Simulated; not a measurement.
## O_P (−1) in a 54-atom cell of BP (F-43m)

Aim: the structure, spin and electronic states of O_P in BP (F-43m) with charge −1. The model is a cell of 54 host atoms with 1 P taken out and 1 O put in.

Main program and level: unnamed code; plane-wave PAW DFT, r2SCAN; relaxation and single points of a defect supercell at fixed charge in a uniform background.

### Step 1. The structure

The cell holds 54 atoms: 27 B, 26 P and 1 O. Its edges and angles: a = 9.623 Å, b = 9.623 Å, c = 9.623 Å, α = 60.0°, β = 60.0°, γ = 60.0°. It derives from BP (space group F-43m). Nearest the centre at fractional (0.250, 0.583, 0.583): O10 at 0.00 Å, B35 at 1.96 Å, B29 at 1.96 Å, B17 at 1.96 Å, B33 at 1.96 Å, P28 at 3.21 Å, P14 at 3.21 Å, P6 at 3.21 Å. The cell carries charge −1.

As a file:

```xyz
54
Lattice="0.0000 6.8046 6.8046 6.8046 0.0000 6.8046 6.8046 6.8046 0.0000" Properties=species:S:1:pos:R:3 pbc="T T T"
B     0.0000    0.0000    0.0000
P     3.4023    3.4023    3.4023
B     2.2682    2.2682    0.0000
P     5.6705    5.6705    3.4023
B     4.5364    4.5364    0.0000
P     7.9386    7.9386    3.4023
B     2.2682    0.0000    2.2682
P     5.6705    3.4023    5.6705
B     4.5364    2.2682    2.2682
O     7.9386    5.6705    5.6705
B     6.8046    4.5364    2.2682
P    10.2068    7.9386    5.6705
B     4.5364    0.0000    4.5364
P     7.9386    3.4023    7.9386
B     6.8046    2.2682    4.5364
P    10.2068    5.6705    7.9386
B     9.0727    4.5364    4.5364
P    12.4750    7.9386    7.9386
B     0.0000    2.2682    2.2682
P     3.4023    5.6705    5.6705
B     2.2682    4.5364    2.2682
P     5.6705    7.9386    5.6705
B     4.5364    6.8046    2.2682
P     7.9386   10.2068    5.6705
B     2.2682    2.2682    4.5364
P     5.6705    5.6705    7.9386
B     4.5364    4.5364    4.5364
P     7.9386    7.9386    7.9386
B     6.8046    6.8046    4.5364
P    10.2068   10.2068    7.9386
B     4.5364    2.2682    6.8046
P     7.9386    5.6705   10.2068
B     6.8046    4.5364    6.8046
P    10.2068    7.9386   10.2068
B     9.0727    6.8046    6.8046
P    12.4750   10.2068   10.2068
B     0.0000    4.5364    4.5364
P     3.4023    7.9386    7.9386
B     2.2682    6.8046    4.5364
P     5.6705   10.2068    7.9386
B     4.5364    9.0727    4.5364
P     7.9386   12.4750    7.9386
B     2.2682    4.5364    6.8046
P     5.6705    7.9386   10.2068
B     4.5364    6.8046    6.8046
P     7.9386   10.2068   10.2068
B     6.8046    9.0727    6.8046
P    10.2068   12.4750   10.2068
B     4.5364    4.5364    9.0727
P     7.9386    7.9386   12.4750
B     6.8046    6.8046    9.0727
P    10.2068   10.2068   12.4750
B     9.0727    9.0727    9.0727
P    12.4750   12.4750   12.4750
```

The host's dielectric constants go in as inputs: 9.31 for the electrons alone, 9.42 with the ions, computed on the host (DFPT, PBEsol, on the r2SCAN cell), and a cell off the functional's own equilibrium shifts the ionic part.

The cell's shortest repeat is 9.6 Å.

### Step 2. Relaxing the atoms, r2SCAN

Random displacements of about 0.05 Å break the site symmetry at the start, so that the relaxation can reach a distorted minimum if there is one. Forces are taken on a 2×2×2 shifted mesh. The cell holds 1 electron more than the neutral one, with a uniform background that keeps it neutral on the whole.

qm1.relax/input.yaml

```yaml
crystal:
  lattice:
    - [0.0, 2.26818541, 2.26818541]
    - [2.26818541, 0.0, 2.26818541]
    - [2.26818541, 2.26818541, 0.0]
  atoms:
    - { symbol: B, position: [0.0, 0.0, 0.0] }
    - { symbol: P, position: [0.75, 0.75, 0.75] }
  supercell: [3, 3, 3]
  defects: [{ substitution: { at: 9, symbol: O } }]
total_charge: -1
basis:
  ecutwfc: 500
  xc_grid: 2
hamiltonian:
  xc: r2scan
  pseudopotentials: { kind: paw, paw: { folder: soft_1 } }
kpoints:
  mp_grid: { grid: [2, 2, 2], shift: [0.5, 0.5, 0.5] }
scf:
  occupations: { method: fixed }
  max_iter: 100
output:
  forces: true
  charged_corrections: { epsilon: 9.31, static_epsilon: 9.42 }
relax:
  f_tol: 0.02
  max_steps: 80
  random_displacement: { amplitude: 0.05, seed: 4665 }
checkpoint:
  write: "../qm1.relax.run"
  compress: false
  write_wavefunctions: true
  write_every: 100000
```

Run with:

```
> dft run input.yaml --threads 4 --pin off --max-ram 7536MiB --backend cpu --events-out ev --progress --plain --runs-dir out
```

Numbers of over 12 decimals in the logs are rounded to 6 here.

Output:

```text
[... repeated set-up lines and file paths are left out, and long positions are rounded to six places ...]
Engine: dft, aarch64-unknown-linux-gnu
Pseudopotentials: kind: paw
Pseudopotential: B, paw, valence charge 3, recommended cutoff 500 eV (meta_gga), soft_1/B.paw
Pseudopotential: P, paw, valence charge 5, recommended cutoff 500 eV (meta_gga), soft_1/P.paw
Pseudopotential: O, paw, valence charge 6, recommended cutoff 500 eV (meta_gga), soft_1/O.paw
Functional definition: r2SCAN
  parameter k0 = 0.174
  parameter k1 = 0.065
  parameter a1 = 4.9479
  exchange = r2scan_x(k0 = k0, k1 = k1, a1 = a1)
  correlation = r2scan_c
Crystal: 54 atoms, lattice volume = 630.129 Å³
Basis set: ecut = 500 eV, 16049 PW (Γ), exchange–correlation on 144×144×144 points (8 copies of the dense FFT grid, shifted against one another)
Bands: 163, of which v1, the nominal top of the filled ones, is band 109 counted from 1 (108 counted from 0)
Symmetry: 1 space group operations
k-points: 4 of 8 (time reversal used)
Non-local potential: B, projectors of the file, l = 0: 2, l = 1: 2, l = 2: 1
Non-local potential: P, projectors of the file, l = 0: 2, l = 1: 2, l = 2: 1
Non-local potential: O, projectors of the file, l = 0: 2, l = 1: 2, l = 2: 1
PAW form: soft (Blöchl's): semilocal exchange-correlation on the pseudo side does not see the compensation charge
PAW frozen core: B, regenerated for the run's functional (the file was generated under x = pbe(κ = 0.804, μ = 0.219515), c = pbe(β = 0.066725))
PAW frozen core: P, regenerated for the run's functional (the file was generated under x = pbe(κ = 0.804, μ = 0.219515), c = pbe(β = 0.066725))
PAW frozen core: O, regenerated for the run's functional (the file was generated under x = pbe(κ = 0.804, μ = 0.219515), c = pbe(β = 0.066725))
PAW one-centre angular grid: B, 302 points (default); XC on 223 of its mesh's 2233 points in the sphere
PAW one-centre angular grid: P, 302 points (default); XC on 160 Gauss nodes
PAW one-centre angular grid: O, 302 points (default); XC on 160 Gauss nodes
Initial density: superposition of atomic densities (chi_scale 0.1, normalization cell, long waves kept (reshape's long-wave potential 0.46 eV rms))
Initial wavefunctions: pseudopotential atomic-orbital guess
Functional: x = r2scan, c = r2scan; τ floored in thin density (d = 2e-4 eV/Å³)
SCF iter   1: F=—  HF=-24561.495702 eV  |F-HF|=—  |Δ(HF+E_count)|=         —  Δρ=1.09e-1  dr2=1.07e2  dr2_τ=7.00e0  ethr=3.10e-3  ⟨swp⟩=6.8  Hψ=2613  notcnv=0  defer=203
preconditioner: auto → Resta (q_TF=auto, 2.286 Å⁻¹)  ε∞=4.5  [insulator: Δε(μ)=0.159 eV  Ē_g=11.641 eV  n_scr=136 (ndim 8)  ℏωp=21.8 eV  f_vac=0.000  ε∞_Penn≈4.5]
SCF iter   2: F=—  HF=-24547.894511 eV  |F-HF|=—  |Δ(HF+E_count)|=    1.36e1  Δρ=7.05e-2  dr2=2.63e1  dr2_τ=3.18e0  ethr=3.10e-3  ⟨swp⟩=5.5  Hψ=1954  notcnv=0  defer=199
SCF iter   3: F=—  HF=-24543.950565 eV  |F-HF|=—  |Δ(HF+E_count)|=    3.94e0  Δρ=2.81e-2  dr2=4.84e0  dr2_τ=4.05e-1  ethr=3.10e-3  ⟨swp⟩=4.0  Hψ=1294  notcnv=0  defer=196
SCF iter   4: F=—  HF=-24543.675032 eV  |F-HF|=—  |Δ(HF+E_count)|=   2.76e-1  Δρ=1.34e-2  dr2=1.40e0  dr2_τ=1.71e-2  ethr=2.22e-3  ⟨swp⟩=2.0  Hψ=479  notcnv=0  defer=205
SCF iter   5: F=—  HF=-24543.539137 eV  |F-HF|=—  |Δ(HF+E_count)|=   1.36e-1  Δρ=2.98e-3  dr2=8.23e-2  dr2_τ=1.12e-3  ethr=6.41e-4  ⟨swp⟩=3.5  Hψ=899  notcnv=0  defer=207
SCF iter   6: F=—  HF=-24543.534681 eV  |F-HF|=—  |Δ(HF+E_count)|=   4.46e-3  Δρ=5.77e-4  dr2=3.32e-3  dr2_τ=4.13e-5  ethr=3.77e-5  ⟨swp⟩=2.5  Hψ=824  notcnv=0  defer=208
SCF iter   7: F=—  HF=-24543.534839 eV  |F-HF|=—  |Δ(HF+E_count)|=   1.58e-4  Δρ=9.71e-5  dr2=9.23e-5  dr2_τ=4.88e-6  ethr=1.52e-6  ⟨swp⟩=3.0  Hψ=1065  notcnv=0  defer=208
SCF iter   8: F=-24543.534837 eV  HF=-24543.534837 eV  |F-HF|=6.86e-8  |Δ(HF+E_count)|=   1.89e-6  Δρ=2.82e-5  dr2=3.42e-6  dr2_τ=2.31e-7  ethr=4.59e-9  ⟨swp⟩=6.8  Hψ=2316  notcnv=0
SCF 1 converged in 8 iterations: F = -24543.534837 eV  dr2 = 3.42e-6
  greatest PAW one-centre occupation: 0.897 electrons in one spin orbital (limit 2), on the O atom at site 9 (counted from 0), in its partial waves of l = 0
relax step   1: F+E_penalty+E_count = -24543.53483686 eV  Δ(F+E_penalty+E_count) = +0.000e0 eV  max|allowed force component| = 1.724e0 eV/Å  Δτ_max = 0.0000 Å  (8 SCF iters, dr2 threshold 1.00e-5 eV, accepted)
[... the SCF cycles and remarks between the steps are left out from here to the last step ...]
relax step   2: F+E_penalty+E_count = -24544.99647106 eV  Δ(F+E_penalty+E_count) = -1.462e0 eV  max|allowed force component| = 1.021e0 eV/Å  Δτ_max = 0.1091 Å  (6 SCF iters, dr2 threshold 1.00e-4 eV, accepted)
relax step   3: F+E_penalty+E_count = -24545.49123320 eV  Δ(F+E_penalty+E_count) = -4.948e-1 eV  max|allowed force component| = 4.128e-1 eV/Å  Δτ_max = 0.1612 Å  (6 SCF iters, dr2 threshold 6.51e-5 eV, accepted)
relax step   4: F+E_penalty+E_count = -24545.65550213 eV  Δ(F+E_penalty+E_count) = -1.643e-1 eV  max|allowed force component| = 4.525e-1 eV/Å  Δτ_max = 0.1912 Å  (6 SCF iters, dr2 threshold 2.79e-5 eV, accepted)
relax step   5: F+E_penalty+E_count = -24545.71282463 eV  Δ(F+E_penalty+E_count) = -5.732e-2 eV  max|allowed force component| = 2.370e-1 eV/Å  Δτ_max = 0.0646 Å  (5 SCF iters, dr2 threshold 3.35e-5 eV, accepted)
relax step   6: F+E_penalty+E_count = -24545.73483554 eV  Δ(F+E_penalty+E_count) = -2.201e-2 eV  max|allowed force component| = 1.928e-2 eV/Å  Δτ_max = 0.0233 Å  (4 SCF iters, dr2 threshold 1.54e-5 eV, accepted)
iter 1 solved again at ethr=5.72e-9 eV; its pass at ethr=3.10e-3 eV (dr2=1.25e-5 eV) is discarded
SCF iter   1: F=—  HF=-24545.734837 eV  |F-HF|=—  |Δ(HF+E_count)|=         —  Δρ=4.66e-5  dr2=1.25e-5  dr2_τ=7.00e-7  ethr=5.72e-9  ⟨swp⟩=1.0  Hψ=1536  notcnv=0  defer=208
SCF iter   2: F=—  HF=-24545.734839 eV  |F-HF|=—  |Δ(HF+E_count)|=   1.13e-6  Δρ=2.57e-5  dr2=2.83e-6  dr2_τ=9.20e-8  ethr=5.72e-9  ⟨swp⟩=2.0  Hψ=908  notcnv=0  defer=208
SCF iter   3: F=—  HF=-24545.734840 eV  |F-HF|=—  |Δ(HF+E_count)|=   1.00e-6  Δρ=1.10e-5  dr2=6.75e-7  dr2_τ=3.94e-8  ethr=1.30e-9  ⟨swp⟩=2.0  Hψ=908  notcnv=0  defer=208
SCF iter   4: F=-24545.734840 eV  HF=-24545.734840 eV  |F-HF|=6.69e-10  |Δ(HF+E_count)|=   1.84e-7  Δρ=1.84e-6  dr2=1.80e-8  dr2_τ=1.60e-9  ethr=4.59e-11  ⟨swp⟩=4.0  Hψ=2289  notcnv=0
SCF 7 converged in 4 iterations: F = -24545.734840 eV  dr2 = 1.80e-8
relax step   7: F+E_penalty+E_count = -24545.73483980 eV  Δ(F+E_penalty+E_count) = -4.261e-6 eV  max|allowed force component| = 1.887e-2 eV/Å  Δτ_max = 0.0000 Å  (4 SCF iters, accepted)
NSCF: frozen V_eff on 4 k-points
the band table was solved once a step of the walk had ended and its energy, with any forces and stress, was formed, with the checks that follow a solve (4004 applications of the Hamiltonian). They found nothing against the state; [...]
iter 1 solved again at ethr=8.27e-12 eV; its pass at ethr=3.10e-3 eV (dr2=1.80e-8 eV) is discarded
SCF iter   1: F=—  HF=-24545.734840 eV  |F-HF|=—  |Δ(HF+E_count)|=         —  Δρ=1.84e-6  dr2=1.81e-8  dr2_τ=1.61e-9  ethr=8.27e-12  ⟨swp⟩=1.0  Hψ=1820  notcnv=0
SCF iter   2: F=-24545.734840 eV  HF=-24545.734840 eV  |F-HF|=2.33e-9  |Δ(HF+E_count)|=   2.69e-9  Δρ=8.95e-7  dr2=4.34e-9  dr2_τ=2.94e-10  ethr=8.27e-12  ⟨swp⟩=4.0  Hψ=1568  notcnv=0
SCF 8 converged in 2 iterations: F = -24545.734840 eV  dr2 = 4.34e-9
NSCF: frozen V_eff on 4 k-points
the band table was solved once a step of the walk had ended and its energy, with any forces and stress, was formed, with the checks that follow a solve (2456 applications of the Hamiltonian). They found nothing against the state; [...]
SCF converged after 2 iterations
Free energy (F): -24545.734840 eV
Harris-Foulkes:  -24545.734840 eV  (|F-HF|=2.33e-9)
Internal energy: -24545.734840 eV  (E = F + TS)
E sigma→0 (E₀):  -24545.734840 eV
Fermi energy:    10.250069 eV
--- Per-component energies (eV) ---
  E_band       = 462.047254
  E_kinetic    = 3359.174038
  E_local      = -2073.847067  (includes V_loc(G=0)·N_el)
  E_nonlocal   = 1071.139435
  E_hartree    = 632.676007
  E_xc         = -2747.004511
  E_vxc        = -2985.282454  (∫ρ·V_xc dr)
  E_paw        = -17029.796007  (= ΣΔE_a)
  E_vpaw       = -312.323760  (= ΣTr[D̂ρ^β])
  E_aug_tail   = 0.000268  (compensation charges beyond the density's cutoff)
  E_vtau       = 137.835127  (kinetic-family band-sum trace: ∫τ·v_τ [+ j·A + Jᵃ·Aᵃ] dr)
  E_ewald      = -7755.185221
  E_core_change = -2.891780  (= ΣΔE_core)
  E_smearing   = -0.000000  (= −TS)
  E_closure    = -0.000000  (closes the sum)
  E_deformation_potential = -16.017034  (in the stress; not in F)
  Σ components = -24545.734840   (vs F -24545.734840, Δ=0.00e0)
--- Forces (eV/Å), atoms counted from 1 ---
  atom   1  B     -0.00141386     0.00101334     0.00341358
  atom   2  P     -0.00608182     0.00460481     0.00033343
  [... 5 atoms left out ...]
  atom   8  P     -0.00387786    -0.00333622     0.01883584
  [... 1 atom left out ...]
  atom  10  O      0.00601831     0.00417157     0.00986617
  [... 3 atoms left out ...]
  atom  14  P     -0.00693823    -0.01056812     0.00349070
  [... 1 atom left out ...]
  atom  16  P      0.00037503    -0.00371459     0.00206158
  atom  17  B     -0.00653835     0.00276448     0.00663101
  [... 4 atoms left out ...]
  atom  22  P     -0.00699495     0.00169133     0.00139391
  [... 3 atoms left out ...]
  atom  26  P     -0.01052660    -0.00018255    -0.00016046
  [... 2 atoms left out ...]
  atom  29  B      0.00050387    -0.00458898     0.00785443
  [... 3 atoms left out ...]
  atom  33  B      0.01170547     0.00928004    -0.00669198
  [... 1 atom left out ...]
  atom  35  B     -0.00653168    -0.00480123    -0.01575016
  [... 19 atoms left out ...]
  max |Σ_I F_I| component: 3.04e-3 eV/Å
--- Charged-cell corrections in eV (Makov–Payne, q = -1.000 e, ε = 9.420) ---
  F (periodic)     = -24545.734840  (uncorrected; the corrections below are reported, never added to it)
  E_corr1          = +0.257494  (monopole, q²α_M/2εL)
  F Makov-Payne    = -24545.477346  (F + E_corr1; no measured alignment; for a localised charge, not one spread in a band: unchecked)
  no potential alignment in this run, which stands beside a crystal: run the host's input off dft write-host-input, and read the two finished runs by dft place-levels (neither reads a slab, a wire or a sheet, whose cell leaves a vacuum)
--- Band table (eV) ---
  k-point 0: bands = ["-12.5577", "-7.0101", "-5.9981", "-5.4110", [... 155 left out ...] "15.5163", "15.6565", "15.6569", "16.1693"]
  k-point 1: bands = ["-12.5576", "-6.6948", "-6.3387", "-5.9947", [... 155 left out ...] "15.3646", "15.4655", "15.4917", "15.6292"]
  [... further k-points left out ...]
--- Relaxed structure (7 steps of the walk, 7 accepted, 0 SCFs on fresh bases) ---
  F+E_penalty+E_count = -24545.73483980 eV   max|allowed force component| = 1.887e-2 eV/Å
  atoms:
    - { symbol: B, position: [0.000310, 5.681858323376677e-5, 0.000852] }
    - { symbol: P, position: [0.249786, 0.248912, 0.249606] }
    [... 5 atoms left out ...]
    - { symbol: P, position: [0.248545, 0.581922, 0.253168] }
    [... 1 atom left out ...]
    - { symbol: O, position: [0.230946, 0.564289, 0.565292] }
    [... 3 atoms left out ...]
    - { symbol: P, position: [0.248993, 0.910049, 0.259173] }
    [... 1 atom left out ...]
    - { symbol: P, position: [0.252689, 0.914399, 0.586862] }
    - { symbol: B, position: [0.023308, 0.653449, 0.654365] }
    [... 4 atoms left out ...]
    - { symbol: P, position: [0.576567, 0.258418, 0.583149] }
    [... 3 atoms left out ...]
    - { symbol: P, position: [0.576627, 0.582437, 0.259115] }
    [... 2 atoms left out ...]
    - { symbol: B, position: [0.320002, 0.356770, 0.654283] }
    [... 3 atoms left out ...]
    - { symbol: B, position: [0.320193, 0.653575, 0.357287] }
    [... 1 atom left out ...]
    - { symbol: B, position: [0.343422, 0.676835, 0.677458] }
    [... 19 atoms left out ...]
```

Elapsed: 3.4 min, on 4 threads of Arm Neoverse V1, shared host; peak memory 3 GiB; 13 min of CPU time.

Relaxation path:

| step | energy less that of the first step (eV) | largest force component (eV/Å) |
| --- | --- | --- |
| 1 | 0.0000 | 1.7239 |
| 2 | -1.4616 | 1.0206 |
| 3 | -1.9564 | 0.4128 |
| 4 | -2.1207 | 0.4525 |
| 5 | -2.1780 | 0.2370 |
| 6 | -2.2000 | 0.0193 |
| 7 | -2.2000 | 0.0189 |

The atoms that moved most (Å, from the sites as typed, ahead of the random displacement, the mean shift of all atoms taken out):

| atom | dx | dy | dz | length |
| --- | --- | --- | --- | --- |
| O10 | -0.257 | -0.256 | -0.258 | 0.445 |
| B35 | 0.138 | 0.138 | 0.139 | 0.240 |
| B29 | 0.071 | -0.179 | 0.070 | 0.205 |
| B17 | -0.178 | 0.071 | 0.070 | 0.204 |
| B33 | 0.070 | 0.070 | -0.177 | 0.203 |
| P22 | 0.052 | -0.051 | 0.012 | 0.074 |
| P14 | 0.013 | 0.052 | -0.051 | 0.074 |
| P52 | -0.051 | 0.051 | 0.012 | 0.073 |

The largest force component ends at 0.0189 eV/Å, within the tolerance of 0.02 eV/Å. The energy fell by 2.20 eV, counted from the randomly displaced start.

Neighbours of O10 at the end:

| atom | distance (Å) |
| --- | --- |
| B29 | 1.664 |
| B17 | 1.665 |
| B33 | 1.668 |
| B35 | 2.649 |
| P46 | 2.843 |
| P4 | 2.843 |
| P8 | 2.844 |
| P6 | 3.167 |
| P22 | 3.167 |
| P48 | 3.167 |
| P52 | 3.168 |
| P26 | 3.169 |
| P14 | 3.169 |

(Part 1 of 2 ends here.)

[Logs are printed without paths, hosts, clocks, repeated set-up lines and the standing remarks that a program may print on its own settings, such as how far it seeks lower states.]

[Hosts, paths, dates, database ids (printed as entryN), source tags and the programs' standing remarks are cut or masked in the printed files.]

[A defect's name tells the site on which it was built; relaxed atoms can leave that site.]

[For some hosts the program warned that the k-mesh of the response run may be too coarse for force constants and the static dielectric constant; such warnings are not shown here.]
